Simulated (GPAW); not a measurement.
**KBr (Pm-3m): G0W0 with GPAW, start to end**

How does a plane-wave GW calculation on KBr (Pm-3m) run from the first input to the gap?

Method: LDA and many-body steps on it, plane waves, in GPAW 26.7.0.

## 1. The starting structure

The structure is cubic, space group Pm-3m (No. 221). Conventional cell: a = 4.043 Å, b = 4.043 Å, c = 4.043 Å, α = 90.00°, β = 90.00°, γ = 90.00°. K has 8 Br at 3.50 Å nearest. Nearest to Br lie 8 K at 3.50 Å. Farther neighbours and most contacts between anions are not listed.

The cell and positions are those that the Materials Project relaxed with its own functionals (PBE, PBE+U or r2SCAN), kept fixed. This is not the form that KBr usually takes at ambient conditions.

## 2. Ground state

This step: GPAW 26.7.0; DFT, LDA, plane waves, PAW.

The ground-state density comes first.

run.py

```python
import json
import numpy as np
from gpaw.mpi import world
from ase import Atoms
from gpaw import GPAW, PW, FermiDirac

atoms = Atoms(['K', 'Br'],
    cell=[[4.0434990000, 0.0000000000, 0.0000000000],
      [0.0000000000, 4.0434990000, 0.0000000000],
      [0.0000000000, 0.0000000000, 4.0434990000]],
    scaled_positions=[[0.0000000000, 0.0000000000, 0.0000000000],
      [0.5000000000, 0.5000000000, 0.5000000000]],
    pbc=(True, True, True))
calc = GPAW(mode=PW(450),
    xc='LDA',
    kpts={'size': (6, 6, 6), 'gamma': True},
    occupations=FermiDirac(0.001),
    nbands=-7,
    convergence={'density': 1e-6, 'bands': -3},
    maxiter=100,
    txt='gs.txt')
atoms.calc = calc
res = {'energy': atoms.get_potential_energy()}
kpts = calc.get_ibz_k_points()
res['kpts'] = kpts
res['eigenvalues'] = [calc.get_eigenvalues(kpt=k) for k in range(len(kpts))]
res['n_electrons'] = calc.get_number_of_electrons()
calc.write('gs.gpw')

if world.rank == 0:
    with open('result.json', 'w') as f:
        json.dump(res, f, default=lambda x: x.tolist())
```

Started as:

```
$ mpirun -n 4 gpaw python run.py
```

Numbers of over 12 decimals in the logs are rounded to 6 here.

Output:

```text
__  _  _
 | _ |_)|_||  |
 |__||  | ||/\| - 26.7.0

Input parameters:
  mode=PW(ecut=450.000000),
  convergence={'density': 1e-06, 'bands': -3},
  kpts=MonkhorstPack(size=(6, 6, 6), gamma=True),
  maxiter=100,
  nbands=-7,
  occupations=Occupations(name='fermi-dirac', width=0.001, fixmagmom=False),
  xc=XC(name='LDA')
  [... matrices ...]
Diagonalizing LCAO Hamiltonian
Converting LCAO to pw mode
   .---------.
  /|         |
 * |         |
 | |         |
 | |   Br    |
 | .---------.
 |/         /
 K---------*

Atoms  # Å, Bohr magnetons
|   | symbol |        x |        y |        z |    initial magnetic moments |
| 0 |      K | 0.000000 | 0.000000 | 0.000000 | ( 0.0000,  0.0000,  0.0000) |
| 1 |     Br | 2.021749 | 2.021749 | 2.021749 | ( 0.0000,  0.0000,  0.0000) |

Unit cell  # Å
| periodic |        x |        y |        z |  lengths |    angles |
|      yes | 4.043499 | 0.000000 | 0.000000 | 4.043499 | 90.000000 |
|      yes | 0.000000 | 4.043499 | 0.000000 | 4.043499 | 90.000000 |
|      yes | 0.000000 | 0.000000 | 4.043499 | 4.043499 | 90.000000 |

Number of symmetries: 48
Symmetry operations  # r_c * U_cc + t_c -> r_c
|    | kind |            matrix            |
|  0 |  E   |  1, 0, 0,  0, 1, 0,  0, 0, 1 |
|  1 |  σ   |  1, 0, 0,  0, 1, 0,  0, 0,-1 |
|  2 |  σ   |  1, 0, 0,  0, 0, 1,  0, 1, 0 |
|  3 |  C4  |  1, 0, 0,  0, 0, 1,  0,-1, 0 |
|  4 |  C4  |  1, 0, 0,  0, 0,-1,  0, 1, 0 |
|  5 |  σ   |  1, 0, 0,  0, 0,-1,  0,-1, 0 |
|  6 |  σ   |  1, 0, 0,  0,-1, 0,  0, 0, 1 |
|  7 |  C2  |  1, 0, 0,  0,-1, 0,  0, 0,-1 |
|  8 |  σ   |  0, 1, 0,  1, 0, 0,  0, 0, 1 |
|  9 |  C2  |  0, 1, 0,  1, 0, 0,  0, 0,-1 |
| 10 |  C3  |  0, 1, 0,  0, 0, 1,  1, 0, 0 |
| 11 |  S6  |  0, 1, 0,  0, 0, 1, -1, 0, 0 |
| 12 |  S6  |  0, 1, 0,  0, 0,-1,  1, 0, 0 |
| 13 |  C3  |  0, 1, 0,  0, 0,-1, -1, 0, 0 |
| 14 |  C4  |  0, 1, 0, -1, 0, 0,  0, 0, 1 |
| 15 |  S4  |  0, 1, 0, -1, 0, 0,  0, 0,-1 |
| 16 |  C3  |  0, 0, 1,  1, 0, 0,  0, 1, 0 |
| 17 |  S6  |  0, 0, 1,  1, 0, 0,  0,-1, 0 |
| 18 |  σ   |  0, 0, 1,  0, 1, 0,  1, 0, 0 |
| 19 |  C4  |  0, 0, 1,  0, 1, 0, -1, 0, 0 |
| 20 |  C2  |  0, 0, 1,  0,-1, 0,  1, 0, 0 |
| 21 |  S4  |  0, 0, 1,  0,-1, 0, -1, 0, 0 |
| 22 |  S6  |  0, 0, 1, -1, 0, 0,  0, 1, 0 |
| 23 |  C3  |  0, 0, 1, -1, 0, 0,  0,-1, 0 |
| 24 |  S6  |  0, 0,-1,  1, 0, 0,  0, 1, 0 |
| 25 |  C3  |  0, 0,-1,  1, 0, 0,  0,-1, 0 |
| 26 |  C4  |  0, 0,-1,  0, 1, 0,  1, 0, 0 |
| 27 |  σ   |  0, 0,-1,  0, 1, 0, -1, 0, 0 |
| 28 |  S4  |  0, 0,-1,  0,-1, 0,  1, 0, 0 |
| 29 |  C2  |  0, 0,-1,  0,-1, 0, -1, 0, 0 |
| 30 |  C3  |  0, 0,-1, -1, 0, 0,  0, 1, 0 |
| 31 |  S6  |  0, 0,-1, -1, 0, 0,  0,-1, 0 |
| 32 |  C4  |  0,-1, 0,  1, 0, 0,  0, 0, 1 |
| 33 |  S4  |  0,-1, 0,  1, 0, 0,  0, 0,-1 |
| 34 |  S6  |  0,-1, 0,  0, 0, 1,  1, 0, 0 |
| 35 |  C3  |  0,-1, 0,  0, 0, 1, -1, 0, 0 |
| 36 |  C3  |  0,-1, 0,  0, 0,-1,  1, 0, 0 |
| 37 |  S6  |  0,-1, 0,  0, 0,-1, -1, 0, 0 |
| 38 |  σ   |  0,-1, 0, -1, 0, 0,  0, 0, 1 |
| 39 |  C2  |  0,-1, 0, -1, 0, 0,  0, 0,-1 |
| 40 |  σ   | -1, 0, 0,  0, 1, 0,  0, 0, 1 |
| 41 |  C2  | -1, 0, 0,  0, 1, 0,  0, 0,-1 |
| 42 |  C2  | -1, 0, 0,  0, 0, 1,  0, 1, 0 |
| 43 |  S4  | -1, 0, 0,  0, 0, 1,  0,-1, 0 |
| 44 |  S4  | -1, 0, 0,  0, 0,-1,  0, 1, 0 |
| 45 |  C2  | -1, 0, 0,  0, 0,-1,  0,-1, 0 |
| 46 |  C2  | -1, 0, 0,  0,-1, 0,  0, 0, 1 |
| 47 |  i   | -1, 0, 0,  0,-1, 0,  0, 0,-1 |

BZ-sampling:
  Number of BZ points: 216
  Number of IBZ points: 20

  Monkhorst-Pack size: [6, 6, 6]
  Monkhorst-Pack shift: [0.083333, 0.083333, 0.083333]

K-points  # in reciprocal-cell coordinates
|     |                                coordinates |     weight |
|   0 | (  0.00000000,   0.00000000,   0.00000000) | 0.00462963 |
|   1 | (  0.16666667,   0.00000000,   0.00000000) | 0.02777778 |
|   2 | (  0.16666667,   0.16666667,   0.00000000) | 0.05555556 |
|   3 | (  0.16666667,   0.16666667,   0.16666667) | 0.03703704 |
|   4 | (  0.33333333,   0.00000000,   0.00000000) | 0.02777778 |
|   5 | (  0.33333333,   0.16666667,   0.00000000) | 0.11111111 |
|   6 | (  0.33333333,   0.16666667,   0.16666667) | 0.11111111 |
|   7 | (  0.33333333,   0.33333333,   0.00000000) | 0.05555556 |
|   8 | (  0.33333333,   0.33333333,   0.16666667) | 0.11111111 |
|   9 | (  0.33333333,   0.33333333,   0.33333333) | 0.03703704 |
| ... |                                            |            |
|  19 | (  0.50000000,   0.50000000,   0.50000000) | 0.00462963 |

Plane wave coefficients: 1472
Cutoff: 450.000000 eV

Spin-components: 1 (collinear spins)
Bands:           15
Projectors:      10
Spin-degeneracy: 2
Datatype:        complex128

  Storage: CPU
  Wave functions: 6_552_000 bytes (1_638_000 per core)
  Projectors: 9_172_800 bytes (2_293_200 per core)
  [... matrices ...]
Parallelization:
  kpt:    4
  domain: 1
  band:   1

Density:
  Valence electrons: 16.0
  Components: 1
  Grid points: [20 20 20]
  Charge: 0.0  # |e|

Potential:
  Grid points: [20 20 20]

species:
  K:
    name:    Potassium
    Z:       19.0
    valence: 9
    core:    10
    charge:  0.0  # [|e|]
    compensation charges:
      type: gauss
      rc: 0.35  # [Å]
      lmax: 2
    cutoffs:
      filter: 1.91  # [Å]
      core: 1.27  # [Å]
    projectors
    | kind |    occ | energy [eV] | rcut [Å] |
    |   3s |  2.000 |     -35.177 |    1.122 |
    |   4s |  1.000 |      -2.428 |    1.122 |
    |   3p |  6.000 |     -18.839 |    1.106 |
    |    p |        |       8.373 |    1.106 |
    |    d |        |       0.000 |    0.937 |

    Using partial waves for K as LCAO basis

  Br:
    name:    Bromine
    Z:       35.0
    valence: 7
    core:    28
    charge:  0.0  # [|e|]
    compensation charges:
      type: gauss
      rc: 0.35  # [Å]
      lmax: 2
    cutoffs:
      filter: 1.98  # [Å]
      core: 2.38  # [Å]
    projectors
    | kind |    occ | energy [eV] | rcut [Å] |
    |   4s |  2.000 |     -20.306 |    1.111 |
    |   4p |  5.000 |      -8.003 |    1.111 |
    |    s |        |       6.906 |    1.111 |
    |    p |        |      19.208 |    1.111 |
    |    d |        |       0.000 |    1.111 |

    Using partial waves for Br as LCAO basis

Reference energy: -87153.214374  # eV

eigensolver:
  PPCG
  Converge bands: -3
  niter=2

density mixing:
  MSR1-Mixer
  Pratt-step length: 0.05
  Maximum mixing coefficient: 0.75
  Old densities: 10
  SVD Regularization: 0.005
  Good broyden scale: 1.0
  Trust region scale: 1.0
  Backstep threshold: 4.0
  History deletion threshold: 6.0
  Fourier metric: weight=20.0, sigma=0.015

occupation numbers:
  Fermi-Dirac:
    width: 0.0010  # eV

poisson solver:
  ecut: 3600.000000  # eV

xc functional:
  name: None

Initialization done in: 0.721 s

convergence criteria:
- Maximum integral of absolute [dens]ity change: 1e-06 electrons / valence electron
- Maximum [total energy] change in last 3 cyles: 0.0005 eV / valence electron
- Maximum integral of absolute [eigenst]ate change: 4e-08 eV^2 / valence electron
maximum number of iterations: 100

SCF iterations
|iter     |     time |      energy | eigst |  dens |
|iter:   1|  |   -7.066590 | +1.44 |       |
|iter:   2|  |   -7.034653 | +0.55 | -1.35 |
|iter:   3|  |   -6.873084 | -0.00 | -1.39 |
|iter:   4|  |   -6.865449 | -1.28 | -1.72 |
|iter:   5|  |   -6.864836 | -1.70 | -2.13 |
|iter:   6|  |   -6.864842c| -2.93 | -2.81 |
|iter:   7|  |   -6.864843c| -3.91 | -3.60 |
|iter:   8|  |   -6.864843c| -4.69 | -4.10 |
|iter:   9|  |   -6.864843c| -5.44 | -5.61 |
|iter:  10|  |   -6.864843c| -6.06 | -6.01c|
|iter:  11|  |   -6.864843c| -6.73 | -7.62c|
|iter:  12|  |   -6.864843c| -7.25 | -8.26c|
|iter:  13|  |   -6.864843c| -7.84c| -9.41c|

Converged in 13 steps
SCF loop duration: 1.276 s (0.098 s/step)
Energy contributions relative to reference atoms: (reference = -87153.214374)
  [... matrices ...]
Energy contributions:
  Kinetic:           0.556617
  Coulomb:          -0.460005
  Zero:             -0.665883
  External:          0.000000
  Xc:               -6.295573
  Entropy:          -0.000000
  Spinorbit:         0.000000
  ----------------------------
  Free energy:      -6.864843
  Extrapolated:     -6.864843

dipole moment: (-14.691952, -14.691952, -14.691952)  # |e|*Ang

Fermi level: 2.095
Eigenvalues  # (at kpt = [0.000, 0.000, 0.000])
| band index |      eig [eV] | occ [0-2] |
|          0 |       -27.669 |     2.000 |
|          1 |       -12.207 |     2.000 |
|          2 |       -11.320 |     2.000 |
|          3 |       -11.320 |     2.000 |
|          4 |       -11.320 |     2.000 |
|          5 |         0.362 |     2.000 |
|          6 |         0.362 |     2.000 |
|          7 |         0.362 |     2.000 |
|          8 |         4.110 |     0.000 |
|          9 |         6.223 |     0.000 |
|         10 |         6.223 |     0.000 |
|         11 |        10.068 |     0.000 |
|         12 |        10.068 |     0.000 |
|         13 |        10.069 |     0.000 |
|         14 |        12.752 |     0.000 |

Gap: 3.479 eV
Transition (v -> c):
  (s=0, k=16, n=7, [0.50, 0.50, 0.00]) -> (s=0, k=0, n=8, [0.00, 0.00, 0.00])
Direct/indirect transitions are different
Direct gap: 3.748 eV
Transition at: (s=0, k=0, n=7, [0.00, 0.00, 0.00])
# Writing to gs.gpw (mode='')
  [... matrices ...]
```

It took 3.3 s on 4 MPI ranks of Arm Neoverse V2, shared host; peak memory 0.58 GiB; 13 s of CPU time.

Numbers from this step:

| Quantity | Value |
| --- | --- |
| total energy | -6.865 eV |
| gap | 3.479 eV |
| k of the valence top | 0.5, 0.5, 0 |
| k of the conduction bottom | 0, 0, 0 |
| least direct gap | 3.748 eV |

The gap is indirect, with the least direct gap 0.27 eV higher.

## 3. Empty states on the mesh, 4×4×4 mesh, 160 bands

The sums over transitions need many empty states on a uniform mesh; this step solves for them.

run.py

```python
import json
import numpy as np
from gpaw.mpi import world
from gpaw import GPAW

calc = GPAW('gs.gpw').fixed_density(kpts={'size': (4, 4, 4), 'gamma': True},
    parallel={'domain': 1, 'band': 1},
    txt='nscf.txt')
calc.diagonalize_full_hamiltonian(nbands=160)
calc.write('full.gpw', mode='all')
res = {}
kpts = calc.get_ibz_k_points()
res['kpts'] = kpts
res['eigenvalues'] = [calc.get_eigenvalues(kpt=k) for k in range(len(kpts))]
res['n_electrons'] = calc.get_number_of_electrons()

if world.rank == 0:
    with open('result.json', 'w') as f:
        json.dump(res, f, default=lambda x: x.tolist())
```

Started as:

```
$ mpirun -n 4 gpaw python run.py
```

Output:

```text
Diagonalizing LCAO Hamiltonian
Converting LCAO to pw mode
convergence criteria:
- Maximum integral of absolute [eigenst]ate change: 4e-08 eV^2 / valence electron
maximum number of iterations: 100

SCF iterations
|iter     |     time |      energy | eigst |  dens |
|iter:   1|  |             | +1.43 |       |
|iter:   2|  |             | +0.57 |       |
|iter:   3|  |             | +0.09 |       |
[...]
|iter:  13|  |             | -6.82 |       |
|iter:  14|  |             | -7.13 |       |
|iter:  15|  |             | -7.42c|       |
SCF steps: 15
  __  _  _
 | _ |_)|_||  |
 |__||  | ||/\| - 26.7.0

Input parameters:
  mode=PW(ecut=450.000000),
  convergence={'density': 1e-06, 'bands': -3},
  gpts=array([20, 20, 20]),
  kpts=MonkhorstPack(size=(4, 4, 4), gamma=True),
  maxiter=100,
  nbands=15,
  occupations=Occupations(name='fermi-dirac', width=0.001, fixmagmom=False),
  parallel={'domain': 1, 'band': 1},
  xc=XC(name='LDA')
Matrix size: 1422x1422
# Writing to full.gpw (mode='all')
  [... matrices ...]

timing:  # [seconds]
  Total: 8.548  # ━━━━━━━━━━━━━━━━━━━━━━━━━━━━━━━━━━━━━━━━━━━━━━━━━━━━━━━━━━━
```

Elapsed: 12 s, on 4 MPI ranks; peak memory 1.2 GiB; 46 s of CPU time.

This step gave:

| Property | Result |
| --- | --- |
| gap | 3.479 eV |
| k of the valence top | 0.5, 0.5, 0 |
| k of the conduction bottom | 0, 0, 0 |
| least direct gap | 3.748 eV |
| k points computed | 10 |
| lowest point of the top converged band, above the valence top | 93.8178 eV |

On this mesh the gap is 3.479 eV.

## 4. Screening and self-energy, 4×4×4 mesh, 150 bands, screening to 100 eV

Now the one-shot GW correction: screening in the RPA, then the self-energy of the levels asked for.

This step: G0W0 on LDA, plane waves, PAW.

run.py

```python
import json
import numpy as np
from gpaw.mpi import world
from gpaw.response.g0w0 import G0W0

gw = G0W0('full.gpw',
    filename='gw',
    kpts=[0, 7],
    bands=(6, 10),
    ecut=100,
    nbands=150,
    integrate_gamma='WS',
    ppa=True)
gw.calculate()
res = {mode: {k: v for k, v in r.items() if k != 'sigma_eskwn'}
       for mode, r in gw.all_results.items()}

if world.rank == 0:
    with open('result.json', 'w') as f:
        json.dump(res, f, default=lambda x: x.tolist())
```

Started as:

```
$ mpirun -n 4 gpaw python run.py
```

Output:

```text
Using integrator: PointIntegrator
FrequencyGridDescriptor(from 0.000+0.000j to 0.000+27.211j eV, 2 points)
Nonperiodic BCs:  [False False False]
Using integrator: PointIntegrator
FrequencyGridDescriptor(from 0.000+0.000j to 0.000+27.211j eV, 2 points)
Nonperiodic BCs:  [False False False]
  ___  _ _ _
 |   || | | |
 | | || | | |
 |__ ||_____|
 |___|

BZ k-points: Symmetries present (total): 48

  [... matrices ...]
64 k-points: 4 x 4 x 4 Monkhorst-Pack grid + [1/8,1/8,1/8]
10 k-points in the irreducible part of the Brillouin zone
       k-points in crystal coordinates                weights
   0:     0.00000000    0.00000000    0.00000000          1/64
   1:     0.25000000    0.00000000    0.00000000          6/64
   2:     0.25000000    0.25000000    0.00000000         12/64
   3:     0.25000000    0.25000000    0.25000000          8/64
   4:     0.50000000    0.00000000    0.00000000          3/64
   5:     0.50000000    0.25000000    0.00000000         12/64
   6:     0.50000000    0.25000000    0.25000000         12/64
   7:     0.50000000    0.50000000    0.00000000          3/64
   8:     0.50000000    0.50000000    0.25000000          6/64
   9:     0.50000000    0.50000000    0.50000000          1/64

Distributing spins, k-points and bands (1 x 2 x 4) over 4 processes
Number of blocks: 1

Quasi particle states:
k-points (IBZ indices): [0, 7]
Band range: (6, 10)
  [... matrices ...]
Computational parameters:
Plane wave cut-off: 100 eV
Number of bands: 150
Coulomb cutoff: None
Broadening: 0.1 eV

fxc modes: GW
Kernel: RPA
Using Godby-Needs plasmon-pole approximation:
  Fitting energy: i*E0, E0 = 1.000 Hartree
Summing all q:

Calculating screened Coulomb potential
No Coulomb truncation
FrequencyGridDescriptor(from 0.000+0.000j to 0.000+27.211j eV, 2 points)
Removing empty qpoint cache files...

Calculating chi0 body with:
    Ground state adapter containing:
    Number of spins: 1
    Number of kpoints: 64
    Number of irreducible kpoints: 10
    Number of completely occupied states: 8
    Number of partially occupied states: 8
    Occupied states memory: 0.9765625 M / cpu

    Linear response parametrization:
    q_c: [0.0, 0.0, 0.0]
    Number of frequency points: 2
    Planewave cutoff: 100.0
    Number of bands: 150
    Number of planewaves: 147
    Broadening (eta): 1e-06
    comm.size: 4
    kncomm.size: 4
    blockcomm.size: 1

    Memory estimate of potentially large arrays:
        chi0_wGG: 0.659454 M / cpu
Integrating chi0 body.

Symmetries of q_c:
    Direct symmetries (Uq -> q): 48
    Indirect symmetries (TUq -> q): 0
In total 48 allowed symmetries.

  [... matrices ...]
10 groups of equivalent kpoints. 84.375% reduction.

Integral kind: response function
Integrating chi0 head and wings.

Symmetries of q_c:
    Direct symmetries (Uq -> q): 48
    Indirect symmetries (TUq -> q): 0
In total 48 allowed symmetries.

  [... matrices ...]
10 groups of equivalent kpoints. 84.375% reduction.

Integral kind: response function wings

Calculating chi0 body with:
    Ground state adapter containing:
    Number of spins: 1
    Number of kpoints: 64
    Number of irreducible kpoints: 10
    Number of completely occupied states: 8
    Number of partially occupied states: 8
    Occupied states memory: 0.9765625 M / cpu

    Linear response parametrization:
[... the further q-points ...]

Results:
f:      Occupation numbers
eps:     KS-eigenvalues [eV]
vxc:     KS vxc [eV]
exx:     Exact exchange [eV]
sigma:   Self-energies [eV]
dsigma:  Self-energy derivatives
Z:       Renormalization factors
qp:      QP-energies [eV]

k-point 0 (0): (0.000, 0.000, 0.000)                GW
band       f     eps     vxc     exx   sigma  dsigma       Z      qp
                                                                   GW
   6   1.000   0.362 -15.832 -19.366   1.835  -0.228   0.814  -1.020
   7   1.000   0.362 -15.832 -19.366   1.835  -0.228   0.814  -1.020
   8   0.000   4.110  -9.417  -5.070  -3.071  -0.162   0.861   5.208
   9   0.000   6.223  -8.797  -3.883  -3.195  -0.163   0.860   7.701

k-point 1 (7): (0.500, 0.500, 0.000)                GW
band       f     eps     vxc     exx   sigma  dsigma       Z      qp
                                                                   GW
   6   1.000  -0.791 -14.390 -18.337   2.011  -0.238   0.808  -2.354
   7   1.000   0.631 -16.205 -19.663   1.811  -0.227   0.815  -0.710
   8   0.000   5.545  -8.463  -3.866  -3.165  -0.161   0.862   6.779
   9   0.000   6.868 -10.029  -4.860  -3.257  -0.168   0.856   8.505
```

Run time: 23 s. Hardware: 4 MPI ranks; peak memory 1 GiB; 91 s of CPU time.

Numbers from this step:

```
G0W0 gap on the points computed              : 5.918 eV
least direct G0W0 gap on the computed points : 6.228 eV
Z at the valence top                         : 0.8148
Z at the conduction bottom                   : 0.8606
starting gap on the mesh                     : 3.479 eV
k of the valence top                         : 0.5, 0.5, 0
k of the conduction bottom                   : 0, 0, 0
```

The gap on the mesh goes from 3.48 eV to 5.92 eV, a correction of +2.44 eV.

Limits: finite bands, cutoff and mesh; no spin-orbit coupling; coarse k mesh. v1 is the top filled band, c1 the lowest empty one. The levels before and after the correction (eV, zero at the valence-band top of each column):

|  | conduction bottom | valence top |
| --- | --- | --- |
| Kohn-Sham | 3.48 | 0.00 |
| G0W0 | 5.92 | 0.00 |

|  | level | energy (eV) |
| --- | --- | --- |
| Kohn-Sham | Γ v2-v1 | -0.269 |
| Kohn-Sham | Γ c1 | 3.479 |
| Kohn-Sham | Γ c2 | 5.591 |
| Kohn-Sham | (0.5 0.5 0) v2 | -1.422 |
| Kohn-Sham | (0.5 0.5 0) v1 | 0.000 |
| Kohn-Sham | (0.5 0.5 0) c1 | 4.914 |
| Kohn-Sham | (0.5 0.5 0) c2 | 6.237 |
| G0W0 | Γ v2-v1 | -0.310 |
| G0W0 | Γ c1 | 5.918 |
| G0W0 | Γ c2 | 8.411 |
| G0W0 | (0.5 0.5 0) v2 | -1.644 |
| G0W0 | (0.5 0.5 0) v1 | 0.000 |
| G0W0 | (0.5 0.5 0) c1 | 7.489 |
| G0W0 | (0.5 0.5 0) c2 | 9.216 |

## 5. Where the time went

Times are wall times on 4 MPI ranks of Arm Neoverse V2, shared host, good to a factor of about two.

| step | time | share | memory (GiB) |
| --- | --- | --- | --- |
| ground state | 3.3 s | 9 % | 0.58 |
| empty states on the mesh | 12 s | 31 % | 1.2 |
| screening and self-energy | 23 s | 61 % | 1.0 |

## 6. Results

```yaml
lda_gap: 3.48 eV, indirect
g0w0_gap_on_the_mesh: 5.92 eV
gw_settings: 4×4×4 mesh, 150 bands, screening to 100 eV, Godby-Needs plasmon pole
known_limits: not at the basis limit; no spin-orbit coupling; coarse k mesh
```

G0W0 moves the gap on the mesh from 3.48 eV to 5.92 eV (+2.44 eV), with Z of 0.81 and 0.86 at the edges. Only 2 of the mesh's irreducible points were corrected, so a valley elsewhere could overtake. The dearest step here is «screening and self-energy». Bands and cutoff are finite, so the gap is not at the basis limit. The miss can reach some tenths of an eV and take either sign; the mesh is an error of its own. These stock PAW sets were not made for GW; the filled d or f shell of Br lies in the frozen core, which bears on start and correction. In the G0W0 run levels were corrected at 2 k points alone, so a gap called «on the mesh» is the least over those, and an edge elsewhere would be missed. The 4×4×4 mesh is coarse for this cell, which bears on the long-range parts of exchange and screening. The many-body steps are scalar-relativistic: spin-orbit coupling is not in them.

[Paths, hosts, dates, memory and timing lines, banners, echoed tables and standing remarks are left out of the program output.]

[Logs are printed without paths, hosts, clocks, repeated set-up lines and the standing remarks that a program may print on its own settings, such as how far it seeks lower states.]

[Runs of the session that timed out or met a known fault of the program may be left out.]

[Hosts, paths, dates, database ids (printed as entryN), source tags and the programs' standing remarks are cut or masked in the printed files.]
